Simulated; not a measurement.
# Ba2P (model structure) sheet: optical absorption

Aim: how much light one layer of Ba2P (model structure) absorbs, and at which energies. The cell was made here by substitution or stacking, whether or not such a phase is known.

Program: an electronic-structure code. Level of theory: DFT, PBE, plane-wave PAW, default files, scalar-relativistic, independent-particle optical response without local fields. Results are calculated unless marked as measured.

This is a report of a sequence of runs, with most program output left out.

## 1. The structure

The cell holds 3 atoms: 2 Ba and 1 P. Its edges and angles: a = 4.290 Å, b = 4.290 Å, c = 30.186 Å, α = 90.0°, β = 90.0°, γ = 60.0°. All N replaced by P in a single layer of Ba2N. Vacuum lies along c. The height across the vacuum is the one that the program set for its solve, not the one typed.

## 2. Relaxation

The structure was built or cut out here, so it is relaxed before any spectrum is computed.

This step: DFT, PBE, plane-wave PAW, default files, scalar-relativistic, relaxation.

Input file input.yaml:

```yaml
crystal:
  lattice:
    - [4.28955808, 0.0, 0.0]
    - [2.14477904, 3.71486627, 0.0]
    - [0.0, 0.0, 18.9988205]
  atoms:
    - { symbol: Ba, position: [0.33333333, 0.33333333, 0.58402512] }
    - { symbol: Ba, position: [0.66666667, 0.66666667, 0.41597488] }
    - { symbol: P, position: [0.0, 0.0, 0.5] }
  periodic: [true, true, false]
kpoints:
  mp_grid: { grid: [7, 7, 1] }
scf:
  occupations: { method: fermi_dirac, width: 0.05 }
hamiltonian:
  xc: pbe
  pseudopotentials: { kind: paw }
output:
  forces: true
  stress: true
relax:
  f_tol: 0.02
  max_steps: 50
  cell: {}
```

On the command line:

```
> dft run input.yaml --threads 4 --pin off --max-ram 8192MiB --backend cpu --events-out ev --progress --plain --runs-dir out
```

Elapsed: 9 s, on 4 threads of Intel Xeon Platinum 8559C (Emerald Rapids), shared host; peak memory 0.85 GiB.

With the open boundary the program solves in a cell lengthened to 30.2 Å along the normal; volumes below are of that cell.

Step by step:

```
step  energy less that of the first step (eV)  largest force component (eV/Å)  volume (Å³)
   1                                   0.0000                          1.4529       481.01
   2                                  -0.3537                          0.0201       491.00
   3                                  -0.3577                          0.0132       491.89
   4                                  -0.4867                          0.0591       540.50
   5                                  -0.4954                          0.0328       555.52
   6                                  -0.4957                          0.0115       557.52
  7*                                  -0.4974                          0.0114       557.52
```

Relaxation steps marked * repeat the geometry before them on a plane-wave basis chosen anew for their cell, so energy and pressure can jump there.

The run keeps the 12 symmetry operations that it works with, so distortions that break them were not tested.

```
cell as run  before  after  change
      a (Å)   4.290  4.618  +7.7 %
      b (Å)   4.290  4.618  +7.7 %
```

The atoms that moved most (Å, along periodic axes as changes of fractional coordinates times the final cell, across vacuum about the mean position):

```
atom     dx     dy      dz  length
 Ba1  0.000  0.000   0.105   0.105
 Ba2  0.000  0.000  -0.105   0.105
```

The relaxed structure:

```xyz
3
Lattice="4.6181 0.0000 0.0000 2.3091 3.9994 0.0000 0.0000 0.0000 30.1855" Properties=species:S:1:pos:R:3
Ba    2.3091    1.3331   11.2009
Ba    4.6181    2.6663    7.7979
P     0.0000    0.0000    9.4994
```

The relaxation ends with a largest force component of 0.011 eV/Å.

## 3. Ground state and bands

The self-consistent density comes first; it also tells whether there is a gap, which decides the occupations and the need for a Drude term.

This step: DFT, PBE, plane-wave PAW, default files, scalar-relativistic, ground state.

The cell differs from the one that the last finished run ended in (c 30.186 → 18.400 Å).

Input file input.yaml:

```yaml
crystal:
  lattice:
    - [4.6181140627, 0.0, 0.0]
    - [2.3090570313, 3.9994040958, 0.0]
    - [0.0, 0.0, 18.4]
  atoms:
    - { symbol: Ba, position: [0.3333333333, 0.3333333333, 0.5924725693] }
    - { symbol: Ba, position: [0.6666666667, 0.6666666667, 0.4075274307] }
    - { symbol: P, position: [0.0, 0.0, 0.5] }
kpoints:
  mp_grid: { grid: [7, 7, 1] }
  band_path:
    path:
      - [0.0, 0.0, 0.0]
      - [0.0, -0.5, 0.0]
      - [0.33333333, -0.33333333, 0.0]
      - [0.0, 0.0, 0.0]
    npoints: 20
scf:
  occupations: { method: fermi_dirac, width: 0.05 }
  n_extra_bands: 7
hamiltonian:
  xc: pbe
  pseudopotentials: { kind: paw }
output:
  forces: true
  stress: true
  populations: true
  write_bands: true
```

Elapsed: 2.1 s, on 4 threads; peak memory 0.69 GiB; 7.5 s of CPU time.

This step gave:

| Property | Result |
| --- | --- |
| free energy | -12656.8899 eV |
| Fermi energy | 1.179 eV |
| electrons | 25 |
| symmetry operations | 12 |
| gap on the path | 0 eV |

There are states at the Fermi level within the smearing, so the occupations stay smeared and the carriers get a Drude term. The cell is left with forces up to 0.01 eV/Å after its relaxation.

Electronic bands along the path, in eV, zero at the Fermi level; # counts the bands kept:

```
  point     #2     #3     #4     #5     #6    #7    #8    #9
      Γ  -2.94  -1.81  -1.81  -0.76  -0.07  1.10  1.52  1.52
halfway  -2.51  -2.17  -1.73  -0.11   0.17  0.48  1.49  1.79
      M  -2.60  -1.79  -1.70  -0.07   0.74  0.81  1.58  1.85
halfway  -2.42  -1.87  -1.78   0.23   0.76  0.80  1.51  1.80
      K  -2.12  -2.12  -1.77   0.71   0.72  0.72  1.40  2.16
halfway  -2.32  -2.26  -1.77   0.13   0.20  0.51  1.19  1.73
      Γ  -2.94  -1.81  -1.81  -0.76  -0.07  1.10  1.52  1.52
```

## 4. Spectrum

With the density converged, the vertical transitions are summed over the zone.

This step: DFT, PBE, plane-wave PAW, default files, scalar-relativistic, independent-particle optical response without local fields.

input.yaml, the sections that differ from step 3:

```yaml
kpoints:
  mp_grid: { grid: [9, 9, 1] }
scf:
  occupations: { method: fermi_dirac, width: 0.05 }
output:
  optics:
    e_range: [0, 15]
    de: 0.05
    sigma: 0.1
    drude_damping: 0.05
    nscf_kmesh: { grid: [15, 15, 1] }
    bands: { spectra_wanted_up_to: 15 }
# crystal, hamiltonian: as in step 3
```

It took 1.7 min on 4 threads; peak memory 2.2 GiB.

Numbers from this step:

| Property | Result |
| --- | --- |
| strongest absorbance peak | 14.63 eV |
| peak absorbance | 11.90 % |
| bands summed | 95 |
| spectra valid up to | 16.85 eV |
| program's estimate of the k-sum error in Im epsilon | 0.1 % |
| electrons in the f-sum | 23.82 |

The absorbance of the free sheet, E ∥ x or y has structure finer than the step of the table below, so its rows give means over 0.5 eV, whole bins alone (the curve runs from 0.3 to 15 eV). Peaks (eV: height): 3.00: 9.30, 3.90: 8.95, 5.20: 7.43, 5.55: 9.07, 6.20: 11.2, 14.65: 11.9.

Absorbance of the free sheet, E ∥ x or y against photon energy; means over each step:

photon energy (eV), absorbance of the free sheet, E ∥ x or y (%) and a bar:
```
      1.0        0.5 
      1.5        0.9 #
      2.0        5.0 #############
      2.5        7.6 #####################
      3.0        8.7 ########################
      3.5        7.1 ###################
      4.0        7.3 ####################
      4.5        5.9 ################
      5.0        6.6 ##################
      5.5        7.7 #####################
      6.0        8.2 #######################
      6.5        6.9 ###################
      7.0        4.2 ###########
      7.5        3.6 #########
      8.0        3.1 ########
      8.5        2.5 ######
      9.0        2.4 ######
      9.5        2.1 #####
     10.0        1.4 ###
     10.5        1.7 ####
     11.0        1.5 ###
     11.5        2.0 #####
     12.0        2.4 ######
     12.5        2.0 #####
     13.0        1.9 ####
     13.5        1.4 ###
     14.0        6.1 #################
     14.5       10.7 ##############################
```

The Im polarisability per area, E ∥ x or y has structure finer than the step of the table below, so its rows give means over 0.25 eV, whole bins alone (the curve runs from 0.3 to 15 eV). Peaks (eV: height): 2.500: 5.92, 2.950: 5.39, 3.900: 3.97, 5.550: 2.83, 6.200: 3.19, 14.650: 1.45.

Table of Im polarisability per area, E ∥ x or y by photon energy; means over each step:

```
photon energy (eV)  Im polarisability per area, E ∥ x or y (Å)
              0.50                                        9.87
              0.75                                        2.49
              1.00                                       0.581
              1.25                                       0.380
              1.50                                       0.697
              1.75                                        2.37
              2.00                                        4.44
              2.25                                        4.81
              2.50                                        5.52
              2.75                                        4.87
              3.00                                        5.23
              3.25                                        4.21
              3.50                                        3.42
              3.75                                        3.20
              4.00                                        3.30
              4.25                                        2.37
              4.50                                        2.11
              4.75                                        2.28
              5.00                                        2.09
              5.25                                        2.19
              5.50                                        2.49
              5.75                                        2.23
              6.00                                        2.15
              6.25                                        2.82
              6.50                                        1.65
              6.75                                        1.29
              7.00                                       0.938
              7.25                                       0.859
              7.50                                       0.790
              7.75                                       0.673
              8.00                                       0.637
              8.25                                       0.586
              8.50                                       0.457
              8.75                                       0.421
              9.00                                       0.444
              9.25                                       0.377
              9.50                                       0.383
              9.75                                       0.257
             10.00                                       0.206
             10.25                                       0.257
             10.50                                       0.258
             10.75                                       0.223
             11.00                                       0.209
             11.25                                       0.235
             11.50                                       0.293
             11.75                                       0.300
             12.00                                       0.333
             12.25                                       0.293
             12.50                                       0.251
             12.75                                       0.263
             13.00                                       0.224
             13.25                                       0.208
             13.50                                       0.160
             13.75                                       0.263
             14.00                                       0.837
             14.25                                        1.00
             14.50                                        1.36
             14.75                                        1.22
```

Re polarisability per area, E ∥ x or y against photon energy:

```
photon energy (eV)  Re polarisability per area, E ∥ x or y (Å)
               0.5                                       -15.5
               1.0                                       -1.34
               1.5                                        3.44
               2.0                                        4.59
               2.5                                        2.36
               3.0                                       0.476
               3.5                                      -0.316
               4.0                                       -1.27
               4.5                                      -0.369
               5.0                                      -0.167
               5.5                                       0.132
               6.0                                     -0.0456
               6.5                                       -1.68
               7.0                                       -1.29
               7.5                                      -0.926
               8.0                                      -0.718
               8.5                                      -0.654
               9.0                                      -0.459
               9.5                                      -0.423
              10.0                                      -0.251
              10.5                                      -0.186
              11.0                                     -0.0559
              11.5                                      0.0829
              12.0                                      0.0791
              12.5                                       0.139
              13.0                                       0.228
              13.5                                       0.476
              14.0                                       0.854
              14.5                                       0.457
              15.0                                     -0.0586
```

## 5. Summary of results

| Item | Value |
| --- | --- |
| gap on the path | 0 eV |
| strongest absorbance peak | 14.6 eV |
| peak absorbance | 11.9 % |

At this level (PBE, independent particles) the Ba2P sheet is metallic or nearly so and absorbs 6.4 % of green light at normal incidence. In the base run the highest peak of the absorbance, the carriers’ rise at the lowest energies apart, is 11.9 % of normally incident light, at 14.63 eV (E ∥ x, up to 15 eV). In the base run ε includes the program's bounded estimate of what the bands above those summed add. The carriers' damping of 0.05 eV is typed, not computed; it shapes the response at the lowest energies. Spin-orbit coupling is left out although heavy atoms are present. In the base run the cell is 18.4 Å high, and the in-plane polarisability is (ε − 1) times that height over 4π; a run in another cell uses its own height. The Fermi-Dirac width of 0.05 eV acts as an electron temperature of 580 K in the carriers' term. Besides steps told in other documents, this task had 1 step that ran out of time; those not told in a step above aren't shown.

[Logs are printed without paths, hosts, clocks, repeated set-up lines and the standing remarks that a program may print on its own settings, such as how far it seeks lower states.]

[Hosts, paths, dates, database ids (printed as entryN), source tags and the programs' standing remarks are cut or masked in the printed files.]
